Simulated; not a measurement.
An input for the program (BiTeI (P3m1)):

```yaml
crystal:
  lattice:
    - [4.3391, 0.0, 0.0]
    - [-2.16955, 3.757771, 0.0]
    - [0.0, 0.0, 6.854]
  atoms:
    - { symbol: Bi, position: [0.0, 0.0, 0.921036962] }
    - { symbol: Te, position: [0.6666666667, 0.3333333333, 0.6749445751] }
    - { symbol: I, position: [0.3333333333, 0.6666666667, 0.2233184529] }
kpoints:
  mp_grid: { grid: [6, 6, 2] }
hamiltonian:
  xc: lda
  pseudopotentials: { kind: paw, paw: { folder: soft_1 }, xc_functional: pbe }
scf:
  occupations: { method: fixed }
gw:
  n_empty_bands: 333
  ecut_chi: 120
  qp_bands: [v2, c2]
  qp_kpoints: band_edges
  screening: { model: godby_needs }
```

```sh
dft run input.yaml --threads 3 --pin off --max-ram 92160MiB --backend cuda --events-out ev --progress --plain --runs-dir out --devices 1 --max-vram 13GiB
```

How long will it take on 1 × NVIDIA H100 80GB HBM3 (shared by 6 runs) with 3 threads of AMD EPYC 7R13 (Zen 3), shared host, and how much memory?

It took 28 s; on shared hardware allow 14 s to 55 s. Peak host memory was 2.0 GiB. The sizes that set the cost: 2213 plane waves a state, 14 irreducible k points, 357 bands summed, 313 plane waves in the screening and 8 SCF cycles.

The screening grows as filled bands × empty bands × pairs of k points, times the square of the screening basis for the matrix.

[Paths, hosts, dates, memory and timing lines, banners, echoed tables and standing remarks are left out of the program output.]

[Logs are printed without paths, hosts, clocks, repeated set-up lines and the standing remarks that a program may print on its own settings, such as how far it seeks lower states.]

[Runs of the session that timed out or met a known fault of the program may be left out.]

[Cells called generated may have been cut or substituted from an entry of the Crystallography Open Database or the Materials Project.]

[Hosts, paths, dates, database ids (printed as entryN), source tags and the programs' standing remarks are cut or masked in the printed files.]
